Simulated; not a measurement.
## The substitutional impurity P_O in Cu2O (Pn-3m) at charge 0

Wanted: the geometry of P_O at charge 0 in Cu2O (Pn-3m), and the states that it brings. We take a cell of 96 host atoms with 1 O taken out and 1 P put in.

Method: plane-wave PAW DFT, PBEsol and PBE0; relaxation and single points of a defect supercell.

Most raw output is cut from this account.

In doubt: the hybrid run may have settled on a false gap or state (step 6), so the values of those runs are not to be relied on.

**1. Set-up**

The cell holds 96 atoms: 64 Cu, 31 O and 1 P. Cell: a = 11.943 Å, b = 11.943 Å, c = 11.943 Å, α = 60.0°, β = 60.0°, γ = 60.0°. It derives from Cu2O (space group Pn-3m). Nearest the centre at fractional (0.500, 0.500, 0.500): P93 at 0.00 Å, Cu85 at 1.83 Å, Cu65 at 1.83 Å, Cu44 at 1.83 Å, Cu75 at 1.83 Å, Cu42 at 3.50 Å, Cu67 at 3.50 Å, Cu79 at 3.50 Å.

Screening for the image-charge correction: ε∞ = 9.75, ε0 = 10.67, computed on the host (DFPT, PBEsol).

The cell's shortest repeat is 11.9 Å.

The run is spin-polarised, with the moment locked to 1 μB.

**2. The atoms on their starting sites, PBEsol**

The electron count is odd, so at least one spin is unpaired; this run locks the moment at 1 μB.

Input file q0_M1.ideal/input.yaml:

```yaml
crystal:
  lattice:
    - [0.0, 4.2223695, 4.2223695]
    - [4.2223695, 0.0, 4.2223695]
    - [4.2223695, 4.2223695, 0.0]
  atoms:
    - { symbol: Cu, position: [0.125, 0.125, 0.125] }
    - { symbol: Cu, position: [0.625, 0.625, 0.625] }
    - { symbol: Cu, position: [0.125, 0.125, 0.625] }
    - { symbol: Cu, position: [0.625, 0.625, 0.125] }
    - { symbol: Cu, position: [0.125, 0.625, 0.125] }
    - { symbol: Cu, position: [0.625, 0.125, 0.625] }
    - { symbol: Cu, position: [0.125, 0.625, 0.625] }
    - { symbol: Cu, position: [0.625, 0.125, 0.125] }
    - { symbol: O, position: [0.0, 0.0, 0.0] }
    - { symbol: O, position: [0.5, 0.5, 0.5] }
    - { symbol: O, position: [0.25, 0.25, 0.25] }
    - { symbol: O, position: [0.75, 0.75, 0.75] }
  supercell: [2, 2, 2]
  defects: [{ substitution: { at: 92, symbol: P } }]
basis:
  ecutwfc: 420
  xc_grid: 2
hamiltonian:
  xc: pbesol
kpoints:
  mp_grid: { grid: [1, 1, 1] }
magnetization:
  spin_polarized: true
  initial_magnetization: 1
  spin_locking: { lock_magnetization: hard }
scf:
  occupations: { method: fermi_dirac, width: 0.01 }
  max_iter: 60
output:
  forces: true
  charged_corrections:
    epsilon: 9.75
    static_epsilon: 10.67
    defect_position: [0.5, 0.5, 0.5]
  eigenvalues: true
checkpoint:
  write: "../q0_M1.ideal.run"
  compress: false
  write_wavefunctions: false
  write_every: 100000
```

Started as:

```console
dft run input.yaml --threads 32 --pin off --max-ram 131891MiB --backend cuda --events-out ev --progress --plain --runs-dir out
```

Run time: 3.3 s. Hardware: 1 × NVIDIA GB200 with 32 threads of Arm Neoverse V2, shared host; peak memory 1.5 GiB; 7.9 s of CPU time.

The largest moments in the atoms' spheres: Cu44 0.02, Cu65 0.02, Cu85 0.02, Cu75 0.02, Cu42 0.02, Cu30 0.02 μB.

**3. Relaxation**

Random displacements of about 0.05 Å break the site symmetry at the start, so that the relaxation can reach a distorted minimum if there is one.

A first try with fixed occupations did not converge (60 cycles in all, 4 s). This run has a Fermi–Dirac width of 0.01 eV.

q0_M1.relax_smeared/input.yaml, as its differences from q0_M1.ideal/input.yaml of step 2:

```diff
@@ -40,7 +40,10 @@
     defect_position: [0.5, 0.5, 0.5]
-  eigenvalues: true
+relax:
+  f_tol: 0.02
+  max_steps: 60
+  random_displacement: { amplitude: 0.05, seed: 18 }
 checkpoint:
-  write: "../q0_M1.ideal.run"
+  write: "../q0_M1.relax_smeared.run"
   compress: false
-  write_wavefunctions: false
+  write_wavefunctions: true
   write_every: 100000
```

Elapsed: 6.5 s, on 1 × NVIDIA GB200 with 32 threads; peak memory 2.4 GiB.

Relaxation path:

| step | energy less that of the first step (eV) | largest force component (eV/Å) |
| --- | --- | --- |
| 1 | 0.0000 | 4.6856 |
| 2 | -3.3231 | 1.6473 |
| 3 | -4.8328 | 0.2235 |
| 4 | -4.8545 | 0.0178 |
| 5 | -4.8545 | 0.0177 |

The atoms that moved most (Å, from the sites as typed, ahead of the random displacement, the mean shift of all atoms taken out):

| atom | dx | dy | dz | length |
| --- | --- | --- | --- | --- |
| O47 | 0.214 | -0.185 | -0.223 | 0.361 |
| Cu44 | 0.191 | -0.211 | -0.181 | 0.337 |
| O83 | -0.214 | -0.157 | 0.198 | 0.331 |
| Cu75 | -0.165 | -0.187 | 0.175 | 0.305 |
| O95 | 0.138 | 0.204 | 0.158 | 0.293 |
| Cu85 | 0.169 | 0.137 | 0.153 | 0.266 |
| O71 | -0.148 | 0.162 | -0.137 | 0.259 |
| Cu65 | -0.130 | 0.128 | -0.146 | 0.234 |

The largest force component ends at 0.0177 eV/Å, within the tolerance of 0.02 eV/Å. The energy fell by 4.85 eV, counted from the randomly displaced start.

Neighbours of P93 at the end:

| atom | distance (Å) |
| --- | --- |
| Cu44 | 2.112 |
| Cu75 | 2.113 |
| Cu85 | 2.114 |
| Cu65 | 2.116 |
| Cu26 | 3.417 |
| Cu40 | 3.426 |
| Cu30 | 3.433 |
| Cu79 | 3.439 |
| Cu16 | 3.457 |
| Cu55 | 3.476 |
| Cu42 | 3.479 |
| Cu14 | 3.485 |

**4. Levels and charges at this geometry**

The energy is taken again at one point at (¼, ¼, ¼), on the same structure. This run also reports how far each state near the gap is spread, and the spin density at the nuclei.

The sampling is now one point at (¼, ¼, ¼).

Input file q0_M1.quarter/input.yaml:

```yaml
crystal:
  checkpoint: "../q0_M1.relax_smeared.run"
  host: checkpoint
basis:
  ecutwfc: 420
  xc_grid: 2
hamiltonian:
  xc: pbesol
kpoints:
  mp_grid: { grid: [1, 1, 1], shift: [0.25, 0.25, 0.25] }
magnetization:
  spin_polarized: true
  initial_magnetization: 1
  spin_locking: { lock_magnetization: hard }
scf:
  occupations: { method: fermi_dirac, width: 0.01 }
  max_iter: 60
output:
  forces: true
  charged_corrections:
    epsilon: 9.75
    static_epsilon: 10.67
    defect_position: [0.5, 0.5, 0.5]
  eigenvalues: true
  eigenstates: { localisation: true }
  efg: {}
checkpoint:
  read: "../q0_M1.relax_smeared.run"
  write: "../q0_M1.quarter.run"
  compress: false
  write_wavefunctions: false
  write_every: 100000
```

Elapsed: 7 s, on 1 × NVIDIA GB200 with 32 threads; peak memory 2.6 GiB; 1.7 min of CPU time.

Under PBEsol at one point at (¼, ¼, ¼) the largest force component on this structure is 0.07 eV/Å.

States next to the filling edge at the first k-point, on the run's own zero (eigenstates.tsv). The participation number counts the atoms that a state is spread over, of 96; bands count from 0.

| spin | band | energy (eV) | occupation | participation | largest share on | share |
| --- | --- | --- | --- | --- | --- | --- |
| down | 697 | 11.046 | 1.00 | 50.0 | Cu86 | 0.08 |
| down | 698 | 11.064 | 1.00 | 53.0 | Cu91 | 0.04 |
| down | 699 | 11.067 | 1.00 | 50.3 | Cu6 | 0.05 |
| down | 700 | 11.170 | 1.00 | 29.8 | Cu44 | 0.09 |
| down | 701 | 11.183 | 1.00 | 44.0 | Cu30 | 0.06 |
| down | 702 | 11.197 | 1.00 | 33.1 | Cu65 | 0.09 |
| down | 703 | 11.398 | 0.00 | 58.6 | Cu85 | 0.05 |
| down | 704 | 12.139 | 0.00 | 84.8 | Cu38 | 0.02 |
| down | 705 | 12.817 | 0.00 | 79.5 | Cu75 | 0.02 |
| down | 706 | 12.825 | 0.00 | 80.0 | Cu65 | 0.02 |
| down | 707 | 12.874 | 0.00 | 89.3 | Cu49 | 0.02 |
| up | 698 | 11.053 | 1.00 | 51.5 | Cu91 | 0.05 |
| up | 699 | 11.056 | 1.00 | 50.3 | Cu6 | 0.05 |
| up | 700 | 11.149 | 1.00 | 43.5 | Cu44 | 0.05 |
| up | 701 | 11.155 | 1.00 | 35.8 | Cu55 | 0.07 |
| up | 702 | 11.177 | 1.00 | 28.8 | Cu65 | 0.10 |
| up | 703 | 11.354 | 1.00 | 63.2 | Cu85 | 0.04 |
| up | 704 | 12.124 | 0.00 | 84.8 | Cu38 | 0.02 |
| up | 705 | 12.813 | 0.00 | 79.3 | Cu75 | 0.02 |
| up | 706 | 12.822 | 0.00 | 79.9 | Cu65 | 0.02 |
| up | 707 | 12.857 | 0.00 | 89.5 | Cu49 | 0.02 |
| up | 708 | 13.082 | 0.00 | 77.1 | Cu26 | 0.03 |

Under PBEsol at one point at (¼, ¼, ¼), the highest filled state is spin up, spread over 63 of 96 atoms, and the lowest empty one, 0.04 eV above it, is spin down, spread over 59 of 96 atoms.

The largest moments in the atoms' spheres: Cu50 0.04, Cu14 0.04, Cu26 0.04, Cu85 0.03, Cu40 0.02, Cu79 0.02 μB.

Isotropic hyperfine couplings from the contact spin densities (Fermi contact term with core polarisation, no dipolar part), the largest:

| atom | isotope | distance from the centre (Å) | contact spin density (e/Å³) | A (MHz) |
| --- | --- | --- | --- | --- |
| Cu85 | 63Cu | 2.09 | 1.99 | 349.5 |
| Cu26 | 63Cu | 3.48 | 0.431 | 75.8 |
| Cu14 | 63Cu | 3.47 | 0.431 | 75.7 |
| Cu50 | 63Cu | 3.48 | 0.425 | 74.7 |
| Cu1 | 63Cu | 7.55 | 0.321 | 56.4 |
| Cu86 | 63Cu | 6.92 | 0.311 | 54.6 |
| Cu38 | 63Cu | 5.49 | 0.288 | 50.7 |
| Cu74 | 63Cu | 5.49 | 0.287 | 50.4 |
| Cu25 | 63Cu | 6.25 | 0.280 | 49.3 |
| Cu62 | 63Cu | 5.49 | 0.277 | 48.7 |

**5. Single point**

The relaxed structure is kept and the sampling changed to a 2×2×2 shifted mesh.

The sampling is now a 2×2×2 shifted mesh.

q0_M1.mesh/input.yaml, as its differences from q0_M1.quarter/input.yaml of step 4:

```diff
@@ -9,3 +9,3 @@
 kpoints:
-  mp_grid: { grid: [1, 1, 1], shift: [0.25, 0.25, 0.25] }
+  mp_grid: { grid: [2, 2, 2], shift: [0.5, 0.5, 0.5] }
 magnetization:
@@ -24,7 +24,5 @@
   eigenvalues: true
-  eigenstates: { localisation: true }
-  efg: {}
 checkpoint:
   read: "../q0_M1.relax_smeared.run"
-  write: "../q0_M1.quarter.run"
+  write: "../q0_M1.mesh.run"
   compress: false
```

Run time: 7.1 s. Hardware: 1 × NVIDIA GB200 with 32 threads; peak memory 2.8 GiB.

Under PBEsol at a 2×2×2 shifted mesh the largest force component on this structure is 0.04 eV/Å.

The largest moments in the atoms' spheres: Cu26 0.03, Cu14 0.03, Cu50 0.03, Cu79 0.03, Cu40 0.03, Cu67 0.02 μB.

**6. Levels and charges at this geometry, PBE0**

Exact exchange opens the gap and lessens the self-interaction that spreads bound carriers; this run is a single point, since a relaxation would cost many times more. This run also reports how far each state near the gap is spread, and the spin density at the nuclei.

The sampling is now the zone centre alone.

q0_M1.hyb/input.yaml, as its differences from q0_M1.mesh/input.yaml of step 5:

```diff
@@ -7,5 +7,5 @@
 hamiltonian:
-  xc: pbesol
+  xc: pbe0
 kpoints:
-  mp_grid: { grid: [2, 2, 2], shift: [0.5, 0.5, 0.5] }
+  mp_grid: { grid: [1, 1, 1] }
 magnetization:
@@ -24,5 +24,7 @@
   eigenvalues: true
+  eigenstates: { localisation: true }
+  efg: {}
 checkpoint:
   read: "../q0_M1.relax_smeared.run"
-  write: "../q0_M1.mesh.run"
+  write: "../q0_M1.hyb.run"
   compress: false
```

Run time: 67 s. Hardware: 1 × NVIDIA GB200 with 32 threads; peak memory 3.6 GiB; 5.3 min of CPU time.

Under PBE0 at the zone centre alone the largest force component on this structure is 0.17 eV/Å, so it isn't at rest in these settings.

Under PBE0 at the zone centre alone, the highest filled state is spin down, spread over 42 of 96 atoms, and the lowest empty one, 1.05 eV above it, is spin down, spread over 19 of 96 atoms.

The largest moments in the atoms' spheres: Cu14 0.13, Cu78 0.12, Cu16 0.12, Cu79 0.12, P93 0.07, Cu65 0.06 μB.

Contact couplings A = (2/3) μ0 ge μB gN μN ρs / (2S h), for each element's most abundant magnetic isotope:

| atom | isotope | distance from the centre (Å) | contact spin density (e/Å³) | A (MHz) |
| --- | --- | --- | --- | --- |
| Cu65 | 63Cu | 2.07 | 3.45 | 607.2 |
| Cu85 | 63Cu | 2.09 | 2.28 | 401.1 |
| Cu75 | 63Cu | 2.14 | 0.980 | 172.2 |
| Cu79 | 63Cu | 3.46 | -0.666 | -117.0 |
| Cu16 | 63Cu | 3.47 | -0.637 | -112.0 |

From the caveats of place-levels on the PBE0 run of this state at the zone centre alone, each cut to its opening words:

- charge 0 (1 μB): its only k-point is the zone centre, where a defect's energies can be off by tenths of an eV or more
- charge 0 (1 μB): its alignment with the host at atomic sites is doubtful: the mean over the far sites moves by -0.0850 eV from their farther parts to their nearer, more than [...]
- charge 0 (1 μB): flagged: gap may close across zone
- charge 0 (1 μB): flagged: stability check not made

**7. Results**

| Quantity | Value |
| --- | --- |
| charge | 0 |
| total moment | 1.00 μB, locked in the input |
| energy gained in the first finished relaxation of this state as set up | 4.85 eV, from the randomly displaced start |
| largest displacement from the ideal sites (PBEsol) | 0.36 Å |
| neighbours of P93 (PBEsol) | Cu 2.11, Cu 2.11, Cu 2.11, Cu 2.12, Cu 3.42, Cu 3.43, Cu 3.43, Cu 3.44, Cu 3.46, Cu 3.48, Cu 3.48, Cu 3.48 Å |
| move of P93 off its site | 0.07 Å |
| largest moment in an atom's sphere (PBEsol, zone centre alone, ideal sites) | 0.02 μB on Cu44, 1.8 Å from the centre; 3 others come within a tenth of that |
| highest filled state at the first k-point (PBEsol, one point at (¼, ¼, ¼)) | spin up, spread over 63 of 96 atoms |
| lowest empty state at the first k-point (PBEsol, one point at (¼, ¼, ¼)) | 0.04 eV above it, spin down, spread over 59 of 96 atoms |
| largest moment in an atom's sphere (PBEsol, one point at (¼, ¼, ¼)) | 0.04 μB on Cu50, 3.5 Å from the centre; 2 others come within a tenth of that |
| largest moment in an atom's sphere (PBEsol, 2×2×2 shifted mesh) | 0.03 μB on Cu26, 3.5 Å from the centre; 2 others come within a tenth of that |
| highest filled state at the first k-point (PBE0, zone centre alone) | spin down, spread over 42 of 96 atoms |
| lowest empty state at the first k-point (PBE0, zone centre alone) | 1.05 eV above it, spin down, spread over 19 of 96 atoms |
| largest moment in an atom's sphere (PBE0, zone centre alone) | 0.13 μB on Cu14, 3.5 Å from the centre; 3 others come within a tenth of that |

**Reading.** At charge 0 the cell relaxes by 4.85 eV from its start (a figure that depends in part on that start) in its first finished relaxation; after the last one (PBEsol) atoms stand up to 0.36 Å from the ideal sites; at the first k-point (PBEsol, one point at (¼, ¼, ¼)) the highest filled state is spread over 63 of 96 atoms and the lowest empty one lies 0.04 eV above it. place-levels (PBE0) holds charge 0 at 1 μB, and puts (0/−1) at 0.96 eV above the valence top, with a gap of 2.85 eV. Counted from the ideal sites, the relaxation gains 3.33 eV. Under PBEsol, the energy fell by 4.855 eV from the randomly displaced start; against the sites as typed, O47 ends farthest off, by 0.36 Å, once the mean shift is taken out. Under PBEsol the spin or a carrier reads as spread out; as far as it is, those hyperfine couplings shrink as the cell grows and aren't those of a centre alone. Fixed occupations did not converge here, and a width of 0.01 eV did. Limits (PBEsol results): one k-point off the zone centre stands for the whole zone; PBEsol makes the gap too small and tends to spread out bound carriers.

[Logs are printed without paths, hosts, clocks, repeated set-up lines and the standing remarks that a program may print on its own settings, such as how far it seeks lower states.]

[Hosts, paths, dates, database ids (printed as entryN), source tags and the programs' standing remarks are cut or masked in the printed files.]

[A defect's name tells the site on which it was built; relaxed atoms can leave that site.]

[For some hosts the program warned that the k-mesh of the response run may be too coarse for force constants and the static dielectric constant; such warnings are not shown here.]
